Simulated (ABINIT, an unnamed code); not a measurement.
An input for ABINIT 10.8.3 (B2O3 (Cmc2_1)):

```
acell 3*1.0 Angstrom
rprim 
  3.908652957500 -2.309224812200 0.000000000000
  3.908652957500 2.309224812200 0.000000000000
  0.000000000000 0.000000000000 4.133428500000
ntypat 2
znucl 5 8
natom 10
typat 1 1 1 1 2 2 2 2 2 2
xred 
  0.324448730000 0.005559930000 0.432205470000
  0.675551270000 0.994440070000 0.932205470000
  0.005559930000 0.324448730000 0.932205470000
  0.994440070000 0.675551270000 0.432205470000
  0.245118930000 0.754881070000 0.499814370000
  0.754881070000 0.245118930000 0.999814370000
  0.660523020000 0.921122190000 0.581586350000
  0.339476980000 0.078877810000 0.081586350000
  0.921122190000 0.660523020000 0.081586350000
  0.078877810000 0.339476980000 0.581586350000
pp_dirpath "pseudos"
pseudos "B.upf, O.upf"
ecut 36
ngkpt 3 3 2
nshiftk 1
shiftk 0 0 0
kptopt 1
chksymbreak 0
istwfk *1
occopt 1
irdwfk 1
optdriver 4
nband 145
gwcalctyp 0
ecutsigx 36
symsigma 1
nkptgw 2
kptgw 
  0.0000000000 0.0000000000 0.5000000000
  0.0000000000 0.0000000000 0.0000000000
bdgw 
  23 26
  23 26
ecuteps 6.5
irdscr 1
ppmodel 1
indata_prefix "in"
outdata_prefix "out"
tmpdata_prefix "tmp"
```

```sh
OMP_NUM_THREADS=1 mpirun -n 4 abinit run.abi > log
```

Q: How long will it take on 4 MPI ranks of Intel Xeon 6975P-C (Granite Rapids), shared host, and how much memory?

It took 23 s; on shared hardware allow 12 s to 46 s. Peak host memory was 1.4 GiB.

[Paths, hosts, dates, memory and timing lines, banners, echoed tables and standing remarks are left out of the program output.]

[Logs are printed without paths, hosts, clocks, repeated set-up lines and the standing remarks that a program may print on its own settings, such as how far it seeks lower states.]

[Runs of the session that timed out or met a known fault of the program may be left out.]

[Hosts, paths, dates, database ids (printed as entryN), source tags and the programs' standing remarks are cut or masked in the printed files.]

[G0W0 gaps are taken among the corrected bands and points alone; a level outside them can change the order at an edge.]

[Where the unnamed code stands beside ABINIT at settings called matched, ABINIT's density can come from a denser mesh and the files from another edition; pairs whose starting gaps differed by over 0.03 eV were left out, so agreement reads better than it is.]
